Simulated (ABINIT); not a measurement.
Two runs on InSe (R3m).

The database entry behind the starting cell differs from later determinations by our own check (c about 1.5 % long), so it need not match the best structure at ambient conditions.

```
In Se
1.0
     2.00000    1.15470    8.44000
    -2.00000    1.15470    8.44000
     0.00000   -2.30940    8.44000
In Se
2 2
Direct
  0.00000 0.00000 0.00000
  0.11140 0.11140 0.11140
  0.61650 0.61650 0.61650
  0.82810 0.82810 0.82810
```

The cell and positions come from the Crystallography Open Database and are kept as given unless a step says otherwise.

The first (ABINIT, G0W0 on LDA, norm-conserving files, 4×4×4 mesh, 175 bands, screening to 122.5 eV, Godby-Needs plasmon pole) moved the gap on the mesh from 0.21 eV to 1.00 eV.

Question: What gap does the second give (ABINIT, G0W0 on LDA, norm-conserving files, 4×4×4 mesh, 175 bands, screening to 122.5 eV, von der Linden-Horsch plasmon pole)?

0.99 eV, that is −0.004 eV from the first. These two treatments agree here; that need not hold for other pole counts or grids.

In the G0W0 run levels were corrected at 2 k points alone, so a gap called «on the mesh» is the least over those, and an edge elsewhere would be missed.

The norm-conserving file of at least one element keeps a d shell over frozen s and p shells of the same row. Exchange with those shells is missing from the self-energy, an error of 0.3 to 0.9 eV in cases checked, whose sign depends on which edge lies on those atoms.

Measured cost of this study's runs, whether or not they are used above (ABINIT, LDA, InSe, 4 atoms, k-mesh 4×4×4, cutoff 39 Ha), all on 8 MPI ranks of Arm Neoverse N1, shared host:

| run | bands | screening cutoff | frequencies | runs | wall time |
| --- | --- | --- | --- | --- | --- |
| states at fixed density | 191 | – | – | 1 | 7.7 min |
| screening | 175 | 4.5 Ha | plasmon pole | 1 | 38 min |
| G0W0 self-energy | 175 | 4.5 Ha | plasmon pole | 2 | 50 to 65 s each |

Each time is that of one step. Some steps read the files of earlier runs, which need not all be listed here.

[Paths, hosts, dates, memory and timing lines, banners, echoed tables and standing remarks are left out of the program output.]

[Logs are printed without paths, hosts, clocks, repeated set-up lines and the standing remarks that a program may print on its own settings, such as how far it seeks lower states.]

[Runs of the session that timed out or met a known fault of the program may be left out.]

[Hosts, paths, dates, database ids (printed as entryN), source tags and the programs' standing remarks are cut or masked in the printed files.]

[G0W0 gaps are taken among the corrected bands and points alone; a level outside them can change the order at an edge.]

[Where the unnamed code stands beside ABINIT at settings called matched, ABINIT's density can come from a denser mesh and the files from another edition; pairs whose starting gaps differed by over 0.03 eV were left out, so agreement reads better than it is.]
